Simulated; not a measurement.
# V_C in SiC (F-43m), charge 0, part 2 of 2

One charge state (0) of a vacancy in SiC (F-43m), run in a cell of 54 host atoms with 1 C taken out.

Plane-wave PAW DFT, r2SCAN; relaxation and single points of a defect supercell.

So far: Set-up; Geometry, r2SCAN.

## 3. Single point on the relaxed structure

Level of this step: plane-wave PAW DFT, r2SCAN; single point of a neutral defect supercell on the structure relaxed with r2SCAN.

This run also reports how far each state near the gap is spread.

Input file q0.point/input.yaml:

```yaml
crystal:
  checkpoint: "../q0.relax.run"
  host: checkpoint
basis:
  ecutwfc: 500
  xc_grid: 2
hamiltonian:
  xc: r2scan
kpoints:
  mp_grid: { grid: [2, 2, 2], shift: [0.5, 0.5, 0.5] }
scf:
  occupations: { method: fixed }
  max_iter: 100
output:
  forces: true
  eigenvalues: true
  charged_corrections:
    epsilon: 7.01
    static_epsilon: 10.34
    defect_position: [0.416667, 0.416667, 0.416667]
  eigenstates: { localisation: true }
  populations: true
  band_densities: [{ bands: [v1, v1] }, { bands: [c1, c1] }]
  write_density: true
  write_potential: true
  volumetric_format: npy
checkpoint:
  read: "../q0.relax.run"
  write: "../q0.point.run"
  compress: false
  write_wavefunctions: false
  write_every: 100000
```

Launch:

```bash
$ dft run input.yaml --threads 4 --pin off --max-ram 7536MiB --backend cpu --events-out ev --progress --plain --runs-dir out
```

Numbers of over 12 decimals in the logs are rounded to 6 here.

What it wrote:

```text
[...]
crystal.checkpoint: the structure is that of <dir>, a `relax` run, at its step 14: its result, under r2scan at a charge of 0 e; 53 atoms read, 0 with a starting moment; crystal.structure_sha256 for this input is
[...]
Crystal: 53 atoms, lattice volume = 558.130 Å³
Basis set: ecut = 500 eV, 14163 PW (Γ), exchange–correlation on 144×144×144 points (8 copies of the dense FFT grid, shifted against one another)
Bands: 159, of which v1, the nominal top of the filled ones, is band 106 counted from 1 (105 counted from 0)
Symmetry: 1 space group operations
[...]
k-points: 4 of 8 (time reversal used)
[...]
SCF iter   1: F=—  HF=-23809.338415 eV  |F-HF|=—  |Δ(HF+E_count)|=         —  Δρ=6.40e-7  dr2=2.09e-9  dr2_τ=2.65e-10  ethr=3.13e-12  ⟨swp⟩=3.0  Hψ=1489  notcnv=0
[...]
SCF iter   2: F=-23809.338415 eV  HF=-23809.338415 eV  |F-HF|=5.68e-10  |Δ(HF+E_count)|=  8.51e-10  Δρ=3.98e-7  dr2=7.70e-10  dr2_τ=1.47e-11  ethr=1.00e-12  ⟨swp⟩=6.0  Hψ=2668  notcnv=0
SCF 1 converged in 2 iterations: F = -23809.338415 eV  dr2 = 7.70e-10
[...]
SCF converged after 2 iterations
Free energy (F): -23809.338415 eV
[...]
Internal energy: -23809.338415 eV  (E = F + TS)
E sigma→0 (E₀):  -23809.338415 eV
Fermi energy:    10.848950 eV
[...]
--- Forces (eV/Å), atoms counted from 1 ---
  atom   1  Si    -0.00146767    -0.00078285     0.00151986
  atom   2  C     -0.00221693    -0.00039070     0.00236419
  [... 13 atoms left out ...]
  atom  16  C      0.00099647    -0.00065146     0.00382439
  [... 9 atoms left out ...]
  atom  26  C     -0.00879118    -0.00865166    -0.00404095
  atom  27  Si     0.00083857     0.00255327     0.00653929
  atom  28  Si    -0.00261313     0.00617160     0.00141283
  atom  29  C      0.00205546     0.00070601    -0.00493711
  [... 1 atom left out ...]
  atom  31  C     -0.00201876     0.00319559    -0.00620820
  atom  32  Si    -0.00852184    -0.00603954     0.00457586
  atom  33  C     -0.00120296     0.00152527    -0.00334416
  [... 5 atoms left out ...]
  atom  39  C     -0.00553967     0.00329061     0.00088693
  [... 4 atoms left out ...]
  atom  44  Si     0.00240749    -0.00491087    -0.00362408
  [... 9 atoms left out ...]
  max |Σ_I F_I| component: 1.63e-3 eV/Å
--- Band table (eV) ---
[...]
[... further k-points left out ...]
--- Löwdin populations: 53 sites ---
  site symbol       q [e]
     0     Si      2.8964
     1      C      5.0215
  [... 13 atoms left out ...]
    15      C      4.9696
  [... 9 atoms left out ...]
    25      C      4.9680
    26     Si      3.2227
    27     Si      3.2279
    28      C      4.9689
  [... 1 atom left out ...]
    30      C      5.0078
    31     Si      3.2344
    32      C      5.0133
  [... 5 atoms left out ...]
    38      C      4.9696
  [... 4 atoms left out ...]
    43     Si      3.2340
  [... 9 atoms left out ...]
  spilling = 0.010413 (of n_electrons = 212.000000)
--- Band densities, each state counted as filled ---
  window                                       electrons  max residual (eV)  cut levels
  bands: [v1, v1]                               2.000000             2.9e-9           0
  bands: [c1, c1]                               2.000000             1.5e-5           0
```

Elapsed: 25 s, on 4 threads of Arm Neoverse V1, shared host; peak memory 2.3 GiB; 96 s of CPU time.

States next to the filling edge at the first k-point, on the run's own zero (eigenstates.tsv). The participation number counts the atoms that a state is spread over, of 53; bands count from 0.

| spin | band | energy (eV) | occupation | participation | largest share on | share |
| --- | --- | --- | --- | --- | --- | --- |
| both | 100 | 8.418 | 2.00 | 36.8 | C53 | 0.05 |
| both | 101 | 8.492 | 2.00 | 36.6 | C53 | 0.05 |
| both | 102 | 8.570 | 2.00 | 35.0 | C53 | 0.05 |
| both | 103 | 8.979 | 2.00 | 33.3 | C18 | 0.05 |
| both | 104 | 9.001 | 2.00 | 34.7 | C14 | 0.05 |
| both | 105 | 10.849 | 2.00 | 11.9 | Si27 | 0.18 |
| both | 106 | 11.837 | 0.00 | 20.1 | Si28 | 0.15 |
| both | 107 | 12.050 | 0.00 | 34.3 | Si28 | 0.09 |
| both | 108 | 12.144 | 0.00 | 45.8 | Si44 | 0.04 |
| both | 109 | 12.316 | 0.00 | 42.8 | Si27 | 0.07 |
| both | 110 | 12.407 | 0.00 | 14.4 | Si32 | 0.16 |

Under r2SCAN at the first k-point of a 2×2×2 shifted mesh, the highest filled state is spread over 12 of 53 atoms, and the lowest empty one, 0.99 eV above it, is spread over 20 of 53 atoms.

Valence electrons by atom (Löwdin), nearest atoms first, with the excess over far atoms of the same element, which can also hold differences between inequivalent host sites (the log counts sites from 0):

| atom | distance from the centre (Å) | electrons | excess |
| --- | --- | --- | --- |
| Si32 | 1.85 | 3.234 | 0.337 |
| Si28 | 1.85 | 3.228 | 0.330 |
| Si44 | 1.85 | 3.234 | 0.336 |
| Si27 | 1.87 | 3.223 | 0.325 |
| C29 | 2.99 | 4.969 | -0.052 |
| C16 | 2.99 | 4.970 | -0.051 |
| C26 | 2.99 | 4.968 | -0.053 |
| C39 | 3.00 | 4.970 | -0.051 |

Smooth density of the highest filled band in the ac plane at fractional y = 0.417, through the centre, with atoms of C and Si within 0.45 Å of it.

Ten steps, logarithmic in the rise over the least value, from '0' (0.00 Å⁻³) to '9' (0.13 Å⁻³), each cell a mean:
```
21000001122111110001355654
43100001222100000000234555
54200001222100000000012456
65311000222100000011001245
67433201233210000122100024
46665311244432100122210001
13787420134443200122100001
23566422222333210011100012
33333345442112100000000012
33102567764100000000000002
23213678875211001111211111
24423678875233213422332222
55663578864355533564654345
77785468864367863687776556
77677457874368986478676656
65456535775368998456545555
44323432454247998534532334
22111221243225787523431112
11000100122112455334432000
00000000132100122456432100
00110000234321002577531000
01110001234442002577531000
01211001233343201234764310
10111001222222210012676542
```
Columns run along a (9.2 Å), rows up along c (9.2 Å). Atoms in or near the plane, at fractional coordinates: C at (0.08, 0.08), C at (0.08, 0.42), C at (0.08, 0.75), C at (0.41, 0.10), C at (0.41, 0.74), C at (0.75, 0.08), Si at (0.66, 0.32), C at (0.75, 0.42), C at (0.74, 0.75).

Smooth density of the lowest empty band in the ac plane at fractional y = 0.417, through the centre, with atoms of C and Si within 0.45 Å of it.

Values in Å⁻³, 13 rows by 16 columns, each cell a mean:
```
0.002 0.000 0.000 0.001 0.005 0.015 0.018 0.009 0.003 0.002 0.002 0.002 0.001 0.004 0.006 0.006
0.007 0.002 0.001 0.001 0.002 0.007 0.013 0.009 0.004 0.002 0.001 0.001 0.001 0.001 0.002 0.006
0.014 0.008 0.002 0.002 0.004 0.011 0.018 0.010 0.002 0.001 0.000 0.002 0.003 0.001 0.001 0.004
0.005 0.013 0.011 0.003 0.002 0.007 0.018 0.009 0.003 0.001 0.001 0.001 0.003 0.003 0.001 0.002
0.002 0.003 0.003 0.006 0.017 0.017 0.008 0.005 0.003 0.003 0.003 0.001 0.001 0.001 0.002 0.002
0.002 0.001 0.001 0.005 0.024 0.042 0.030 0.010 0.002 0.002 0.003 0.002 0.001 0.001 0.001 0.002
0.006 0.008 0.002 0.005 0.012 0.016 0.017 0.015 0.011 0.004 0.003 0.005 0.004 0.003 0.003 0.004
0.015 0.017 0.012 0.007 0.028 0.027 0.008 0.007 0.025 0.021 0.005 0.014 0.016 0.013 0.007 0.007
0.006 0.005 0.006 0.005 0.026 0.056 0.038 0.016 0.029 0.033 0.009 0.005 0.008 0.007 0.007 0.006
0.002 0.001 0.001 0.002 0.004 0.015 0.024 0.018 0.017 0.021 0.008 0.003 0.003 0.002 0.001 0.001
0.001 0.001 0.001 0.001 0.004 0.011 0.012 0.004 0.004 0.004 0.003 0.006 0.004 0.001 0.001 0.001
0.002 0.002 0.001 0.000 0.002 0.011 0.024 0.015 0.004 0.001 0.003 0.013 0.009 0.003 0.001 0.001
0.001 0.001 0.001 0.002 0.005 0.008 0.013 0.008 0.004 0.003 0.003 0.005 0.011 0.012 0.006 0.002
```
Columns run along a (9.2 Å), rows up along c (9.2 Å). Atoms in or near the plane, at fractional coordinates: C at (0.08, 0.08), C at (0.08, 0.42), C at (0.08, 0.75), C at (0.41, 0.10), C at (0.41, 0.74), C at (0.75, 0.08), Si at (0.66, 0.32), C at (0.75, 0.42), C at (0.74, 0.75).

Electrostatic potential energy in the ac plane at fractional y = 0.417, through the centre, with atoms of C and Si within 0.45 Å of it. With pseudopotentials it is smooth inside the atoms' cores, unlike the true potential.

Ten even steps from '0' (-55 eV) to '9' (13 eV), each cell a mean:
```
57999975468999864478999864
67999987668999986678999986
88999999888999998889999998
88899999988999999878999999
52489999854699999733699999
60038999840169999720179999
84127888871038878861168878
78668876787568865687678755
68999875579999864578999854
68999987678999986578999986
88999998888999998888999998
87899999999999999888999999
52489999999999999843699999
60038989999999989830169999
84127877899999866762048878
78768875689999743477678765
57999986678999852258999864
67999998788999975357999986
88999999989999998778999998
88899999977899999888999999
63479999841489999844799999
61038999850048999830179999
84116887884148877861048878
78767875678778865687568755
```
Columns run along a (9.2 Å; values clipped at the 3rd and 97th percentile), rows up along c (9.2 Å). Atoms in or near the plane, at fractional coordinates: C at (0.08, 0.08), C at (0.08, 0.42), C at (0.08, 0.75), C at (0.41, 0.10), C at (0.41, 0.74), C at (0.75, 0.08), Si at (0.66, 0.32), C at (0.75, 0.42), C at (0.74, 0.75).

## 4. Results

| Quantity | Value |
| --- | --- |
| charge | 0 |
| total moment | none, the run has no spin polarisation |
| energy gained in the first finished relaxation of this state as set up | 1.91 eV, from the randomly displaced start |
| largest displacement from the ideal sites | 0.19 Å |
| atoms nearest to the centre | Si 1.85, Si 1.85, Si 1.85, Si 1.87, C 2.99, C 2.99, C 2.99, C 3.00 Å |
| highest filled state at the first k-point | spread over 12 of 53 atoms |
| lowest empty state at the first k-point | 0.99 eV above it, spread over 20 of 53 atoms |

What this shows: At charge 0 the cell relaxes by 1.91 eV from its start (a figure that depends in part on that start) in its first finished relaxation; after the last one (r2SCAN) atoms stand up to 0.19 Å from the ideal sites; at the first k-point the highest filled state is spread over 12 of 53 atoms and the lowest empty one lies 0.99 eV above it. place-levels (r2SCAN) holds charge 0 at 0 μB (lowest) and 2 μB (0.13 eV over the lowest), and puts (+1/0) at 1.69 eV and (0/−2) at 2.16 eV (with band filling) above the valence top, with a gap of 1.71 eV. The energy fell by 1.908 eV from the randomly displaced start; against the sites as typed, Si28 ends farthest off, by 0.19 Å, once the mean shift is taken out. What this leaves open: r2SCAN makes the gap too small and tends to spread out bound carriers.

[Logs are printed without paths, hosts, clocks, repeated set-up lines and the standing remarks that a program may print on its own settings, such as how far it seeks lower states.]

[Hosts, paths, dates, database ids (printed as entryN), source tags and the programs' standing remarks are cut or masked in the printed files.]

[A defect's name tells the site on which it was built; relaxed atoms can leave that site.]

[For some hosts the program warned that the k-mesh of the response run may be too coarse for force constants and the static dielectric constant; such warnings are not shown here.]
